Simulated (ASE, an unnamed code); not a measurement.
# ThTi2O6 (C2/m) (108 atoms): support functions against a reference, part 2 of 2

Wanted: errors and times of a linear-scaling basis for ThTi2O6 (C2/m) (108 atoms). A setting counts as converged where the r.m.s. difference of forces stays under 1 % of the r.m.s. force.

unnamed code; Kohn-Sham DFT, PBE, PAW (set soft_2), plane waves.

The cell: 12 Th, 24 Ti and 72 O. Sampling is at Γ alone, for a cell whose shortest periodic width is 9 Å. No spin–orbit coupling is included.

So far: The starting structure; Plane-wave single point.

## (2) Plane-wave single point (continued)

Valence density in the ac plane at fractional y = 0.000, with atoms of Th and Ti and O within 0.2 Å of it. It is the smooth field of the valence electrons, not physical close to the nuclei.

Ten even steps from '_' (0.02 × 1e0 e/Å³) to '@' (9.37 × 1e0 e/Å³), each cell a mean:
```
....____________..--==::__________________________......
______________..==##==..____________________________....
..::::________......____________________________________
****--....--==..________________________....__________::
--::..--%%@@**..____________________::****::__________::
______--++==..____..________________--==::______..______
..____________::++++::____________________..==##**::____
++::________..==++::______________________==%%%%==..::++
--________________________________________..::..__..==**
____________________________________::--::__________....
......__________________________..--##++..____________..
__....__________________________..::::..____________....
....____________..--==::__________________________......
______________..==**==..____________________________....
..::::________..::..____________________________________
****--....====..______________________......__________::
--::..--%%@@**..____________________::++**--__________::
______--++==..__....________________--==::____....______
..____________--**++::____________________..==%%**::____
++::________..==++::______________________==%%%%==..::++
--________________________________________..::..__..==**
____________________________________::--::__________....
......__________________________..--##++..____________..
__....__________________________..::::..____________....
```
Columns run along a (9.8 Å), rows up along c (14.1 Å). Atoms in or near the plane, at fractional coordinates: Th at (0.00, 0.00), Ti at (0.82, 0.20), Ti at (0.18, 0.30), O at (0.30, 0.21), O at (0.70, 0.29), O at (0.97, 0.16), O at (0.03, 0.34), O at (0.66, 0.06), O at (0.34, 0.44), Th at (0.00, 0.50), Ti at (0.82, 0.70), Ti at (0.18, 0.80), O at (0.30, 0.71), O at (0.70, 0.79) and more.

Mean Löwdin charges: O -0.60, Th +1.19, Ti +1.32 e (they miss 0.31 % of the electrons, so they add up to more than the cell's charge). The largest share in the top eV of filled states is O p (91 % of the projected weight), and in the lowest eV of empty states Ti d (80 % of the projected weight).

## (3) Distances and neighbours

These statistics describe the geometry on which the runs were made.

Density 6.08 g/cm³, 12.86 Å³ an atom.

Pair distribution functions g(r), in bins of 0.2 Å:

| r (Å) | total | O-O | O-Ti | O-Th | Ti-Ti | Ti-Th | Th-Th |
| --- | --- | --- | --- | --- | --- | --- | --- |
| 1.80 | 1.36 | 0.00 | 4.59 | 0.00 | 0.00 | 0.00 | 0.00 |
| 2.00 | 1.73 | 0.00 | 5.85 | 0.00 | 0.00 | 0.00 | 0.00 |
| 2.20 | 0.50 | 0.00 | 1.68 | 0.00 | 0.00 | 0.00 | 0.00 |
| 2.40 | 1.43 | 0.44 | 0.00 | 8.30 | 0.00 | 0.00 | 0.00 |
| 2.60 | 1.01 | 2.28 | 0.00 | 0.00 | 0.00 | 0.00 | 0.00 |
| 2.80 | 1.52 | 3.42 | 0.00 | 0.00 | 0.00 | 0.00 | 0.00 |
| 3.00 | 0.64 | 0.57 | 0.00 | 1.75 | 2.44 | 0.00 | 0.00 |
| 3.20 | 0.84 | 1.38 | 0.00 | 0.00 | 4.68 | 0.00 | 0.00 |
| 3.40 | 0.47 | 1.07 | 0.00 | 0.00 | 0.00 | 0.00 | 0.00 |
| 3.60 | 0.69 | 0.55 | 0.31 | 0.00 | 0.00 | 7.15 | 0.00 |
| 3.80 | 2.01 | 1.36 | 2.88 | 1.05 | 3.15 | 3.29 | 6.29 |
| 4.00 | 0.59 | 0.68 | 0.00 | 0.93 | 0.00 | 2.98 | 0.00 |
| 4.20 | 0.90 | 0.00 | 2.60 | 0.90 | 0.00 | 0.00 | 0.00 |
| 4.40 | 1.02 | 0.38 | 2.01 | 1.73 | 0.00 | 0.00 | 0.00 |
| 4.60 | 1.41 | 1.39 | 1.19 | 2.97 | 0.00 | 0.00 | 0.00 |
| 4.80 | 1.00 | 0.97 | 0.92 | 1.77 | 0.72 | 0.00 | 0.00 |
| 5.00 | 0.81 | 0.87 | 1.23 | 0.00 | 1.19 | 0.00 | 0.00 |
| 5.20 | 1.38 | 2.17 | 0.57 | 0.00 | 3.31 | 0.00 | 6.65 |
| 5.40 | 1.29 | 1.20 | 0.00 | 2.61 | 1.59 | 5.90 | 0.00 |
| 5.60 | 0.27 | 0.56 | 0.00 | 0.00 | 0.00 | 0.38 | 0.00 |
| 5.80 | 0.65 | 0.59 | 1.05 | 0.48 | 0.00 | 0.00 | 0.00 |
| 6.00 | 1.28 | 1.52 | 1.18 | 1.57 | 0.57 | 0.00 | 0.00 |
| 6.20 | 0.95 | 0.84 | 0.88 | 0.91 | 1.23 | 2.38 | 0.00 |
| 6.40 | 0.97 | 0.99 | 1.55 | 0.00 | 0.00 | 1.47 | 0.00 |
| 6.60 | 1.19 | 1.10 | 1.08 | 0.69 | 2.10 | 2.31 | 4.20 |
| 6.80 | 0.76 | 0.77 | 0.67 | 1.33 | 0.00 | 0.47 | 0.00 |
| 7.00 | 1.07 | 0.94 | 1.62 | 0.67 | 0.93 | 0.00 | 1.86 |
| 7.20 | 1.12 | 0.32 | 1.48 | 2.92 | 1.34 | 0.90 | 0.00 |

Bonds by pair of elements; cutoffs follow the first minimum of g(r), held within bounds set by covalent radii, and pairs that aren't listed don't count as bonded:

| pair A-B | cutoff (Å) | bonds | mean length (Å) | spread (Å) | shortest (Å) | B about A | A about B |
| --- | --- | --- | --- | --- | --- | --- | --- |
| O-Ti | 2.64 | 144 | 1.97 | 0.127 | 1.81 | 2 | 6 |
| O-Th | 3.18 | 96 | 2.51 | 0.264 | 2.31 | 1.33 | 8 |

How many atoms have how many bonded neighbours:

| element | mean | 3 | 4 | 6 | 8 |
| --- | --- | --- | --- | --- | --- |
| O | 3.33 | 48 | 24 | 0 | 0 |
| Th | 8 | 0 | 0 | 0 | 12 |
| Ti | 6 | 0 | 0 | 24 | 0 |

Bond angles (no mean is given where the spread exceeds 20°):

| angle | count | mean (°) | spread (°) |
| --- | --- | --- | --- |
| O-Ti-O | 360 | - | - |
| O-Th-O | 336 | - | - |
| Th-O-Ti | 168 | 110 | 17 |
| Ti-O-Ti | 96 | - | - |
| Th-O-Th | 24 | 108 | 0.5 |

Bond length by coordination (bonds to H left out):

| element | coordination | atoms | mean bond length (Å) |
| --- | --- | --- | --- |
| O | 3 | 48 | 2.13 |
| O | 4 | 24 | 2.26 |

For some of the pairs, g(r) has its first main peak near 2.70 Å (O-O), 1.88 Å (O-Ti), 2.35 Å (O-Th), 3.12 Å (Ti-Ti), 3.62 Å (Ti-Th) and 3.82 Å (Th-Th). With the cutoffs above, 67 % of O atoms have 3, all Th atoms have 8 and all Ti atoms have 6 bonded neighbours.

The surroundings of O101, which bears the longest force, nearest first, numbered as they follow in the input and with coordinates relative to it.

| atom | x | y | z | distance (Å) | bonds | Löwdin charge (e) | Fx | Fy | Fz (eV/Å) |
| --- | --- | --- | --- | --- | --- | --- | --- | --- | --- |
| O101 | 0.00 | 0.00 | 0.00 | 0.00 | 3 | -0.58 | 1.36 | -0.01 | -1.55 |
| Ti93 | -1.76 | 0.00 | 0.47 | 1.82 | 6 | 1.32 | 0.53 | 0.08 | 0.46 |
| Ti94 | 1.02 | 0.02 | 1.76 | 2.03 | 6 | 1.32 | -0.69 | -0.41 | -0.57 |
| O102 | -0.75 | 0.02 | 2.23 | 2.36 | 3 | -0.58 | -1.05 | 0.01 | 1.64 |
| Th91 | 1.33 | -0.01 | -1.97 | 2.37 | 8 | 1.19 | -0.01 | 0.72 | 0.00 |
| O105 | -2.41 | 0.01 | -1.26 | 2.72 | 3 | -0.54 | -0.74 | -0.17 | -0.93 |
| O98 | 1.30 | 1.92 | 1.65 | 2.85 | 4 | -0.68 | 1.34 | 0.00 | -0.07 |
| O62 | 1.30 | -1.92 | 1.66 | 2.85 | 4 | -0.69 | 1.32 | 0.49 | -0.18 |
| O61 | -2.05 | -1.91 | 0.57 | 2.86 | 4 | -0.68 | -1.34 | -0.15 | 0.15 |
| O97 | -2.06 | 1.92 | 0.56 | 2.87 | 4 | -0.69 | -1.23 | 0.02 | 0.28 |
| O99 | 2.84 | 0.01 | 0.57 | 2.90 | 4 | -0.68 | -1.30 | 0.18 | 0.19 |

The column of bonds counts only the pairs O-Ti within 2.64 Å, O-Th within 3.18 Å; other neighbours, such as metal atoms beside each other in a compound, aren't counted, and periodic images can show an atom twice.

## (4) Support functions medium

With localised support functions most steps grow linearly with size, though the diagonalisation grows faster unless the density matrix is cut; this run measures error and cost at this size. Besides, the program derives a nominal cutoff of 464 eV for this run, against the reference's 420.

This step: Kohn-Sham DFT, PBE, PAW (set soft_2), localised support functions (medium) (unnamed code).

File input.yaml:

```yaml
crystal:
  lattice:
    - [9.822, 0.0, 0.0]
    - [0.0, 11.472, 0.0]
    - [-6.78784, 0.0, 12.32665]
  atoms:
    [... the 108 atom lines of step 2 ...]
kpoints:
  mp_grid: { grid: [1, 1, 1] }
hamiltonian:
  xc: pbe
scf:
  occupations: { method: fixed }
  eigensolver: { kind: { support_functions: { accuracy: medium } } }
  max_iter: 150
output:
  forces: true
  eigenvalues: true
```

Run with:

```
dft run input.yaml --threads 4 --pin off --max-ram 15872MiB --backend cpu --events-out ev --progress --plain --runs-dir out
```

Numbers of over 12 decimals in the logs are rounded to 6 here.

The log of the run:

```text
Warning: scf.eigensolver.kind.support_functions: disabling space-group detection — the functions' gradient is summed over unrotated k-points, so no spatial operation reduces the k-mesh or symmetrises the density; time reversal is kept, so that k and −k are solved as one point where they differ and the mesh holds both, and exact exchange and, on two spinor components, a DFT+U term hold to it where the run has them: [...]
Warning: basis.ecutwfc = 464 eV, auto-derived: no grid that the accuracy of the support functions lays serves the files at the lower one that their records recommend; a deck with other species or settings can derive another value
settings of this run that can trade accuracy for cost: scf.eigensolver.kind.support_functions [...]
[...]
Crystal: 108 atoms, lattice volume = 1388.942 Å³
Basis set: ecut = 464 eV, 31511 PW (Γ), exchange–correlation on 144×180×240 points (8 copies of the dense FFT grid, shifted against one another)
Bands: 519, of which v1, the nominal top of the filled ones, is band 432 counted from 1 (431 counted from 0)
Symmetry: 1 space group operations
k-points: 1
[...]
SCF iter   1: F=—  HF=-259794.705597 eV  |F-HF|=—  |Δ(HF+E_count)|=         —  Δρ=6.71e-2  dr2=6.48e1  ethr=1.00e-1
[...]
SCF iter  13: F=—  HF=-259829.432907 eV  |F-HF|=—  |Δ(HF+E_count)|=   1.69e-3  Δρ=9.54e-6  dr2=2.29e-6  ethr=1.51e-9  κ⁻¹=9.4e-6(r=7)
SCF iter  14: F=-259829.432907 eV  HF=-259829.432907 eV  |F-HF|=5.49e-8  |Δ(HF+E_count)|=   5.52e-7  Δρ=5.78e-6  dr2=8.24e-7  ethr=2.65e-10
SCF 1 converged in 14 iterations: F = -259829.453241 eV  dr2 = 8.24e-7
[...]
SCF converged after 14 iterations
Stability not checked: this state was not tested for a lower state beside it, because the mixer in use, unlike msr1, does not test its closes by its own steps (another_mixer; see scf.mixing.algorithm and scf.lower_state_search)
Free energy (F): -259829.453241 eV
[...]
Internal energy: -259829.453241 eV  (E = F + TS)
E sigma→0 (E₀):  -259829.453241 eV
Fermi energy:    8.480764 eV
[...]
Σ components = -259829.453241   (vs F -259829.453241, Δ=0.00e0)
--- Forces (eV/Å), atoms counted from 1 ---
  atom   1  Th     0.14479626    -0.27863587    -0.17761795
  atom   2  Th    -0.22349976     0.34698917     0.03814189
  atom   3  Ti     0.96126764     0.01372539     1.06182841
  atom   4  Ti    -1.11085276    -0.19255491    -0.46482496
[...]
atom 108  O      0.90163846     0.12262021     1.31101763
  max |Σ_I F_I| component: 1.20e-3 eV/Å
--- Band table (eV) ---
[...]
```

It took 5.4 min on 4 threads of Arm Neoverse V1, shared host; peak memory 6.1 GiB; 21 min of CPU time.

The program notes that the band table was not solved further than the SCF left it and it switched symmetry off.

Keys that differ from the reference: support_functions.accuracy = "medium" and scf.max_iter = 150.

Forces differ from the reference by 1.4 meV/Å r.m.s., 0.18 % of their size, well within a tolerance of 1 %; the energy by -5.4 meV/atom. It took 5.4 min and 14 cycles; the reference's time can't be set against it, since the two runs asked for unlike analyses.

## (5) All settings compared

Each row is set against the plane-wave reference (Kohn-Sham DFT, PBE, PAW (set soft_2), plane waves; r.m.s. force component 0.769 eV/Å). Energies are set beside the reference only for runs with its functional, potentials and electron count. Times are for 4 threads of Arm Neoverse V1, shared host. The reference's time includes the DOS, the stress and grids, which some other runs skip.

| run | Δ force, r.m.s. (meV/Å) | share of r.m.s. force (%) | Δ energy (meV/atom) | Δ gap (eV) | cycles | time | host memory (GiB) |
| --- | --- | --- | --- | --- | --- | --- | --- |
| reference | - | - | - | - | 10 | 49 s | 2.3 |
| support functions medium | 1.36 | 0.177 | -5.44 | -2.0e-4 | 14 | 5.4 min | 6.1 |

## (6) Summary of results

```json
{"free energy per atom": "-2405.8228 eV/atom", "density": "6.08 g/cm³", "pressure": "4.524 GPa", "r.m.s. force component": "0.7695 eV/Å", "gap (highest filled to lowest empty level)": "3.236 eV", "wall time of the 2 DFT runs": "6.2 min"}
```

In words: Against plane waves at 420 eV, the forces differ by 1.4 meV/Å (0.18 %) with support functions medium. At 108 atoms the run with support functions medium takes roughly 6.6 times the time of plane waves (whose run also made extra analyses, so the like-for-like ratio is larger), in 14 SCF cycles against 10. In energy the support functions at preset levels lie below plane waves at 420 eV. Their grid holds more waves than that cutoff, so part of the difference is likely the reference's own basis error.

The highest filled and lowest empty levels differ by 3.24 eV at Γ alone; the mesh holds the band edges only if they fold onto it, so the gap at this level can be narrower or closed. With the cutoffs above, 67 % of O atoms have 3, all Th atoms have 8 and all Ti atoms have 6 bonded neighbours.

Caveats: The geometry starts from published positions, was displaced at random and isn't relaxed at this level: its force components are 0.77 eV/Å r.m.s. The stress is far from hydrostatic: its diagonal is 1.7, 5.0, 6.8 GPa, compression counted positive. The pressure of 4.5 GPa belongs to a cell and atoms that aren't relaxed at this level.

[Logs are printed without paths, hosts, clocks, repeated set-up lines and the standing remarks that a program may print on its own settings, such as how far it seeks lower states.]

[Hosts, paths, dates, database ids (printed as entryN), source tags and the programs' standing remarks are cut or masked in the printed files.]
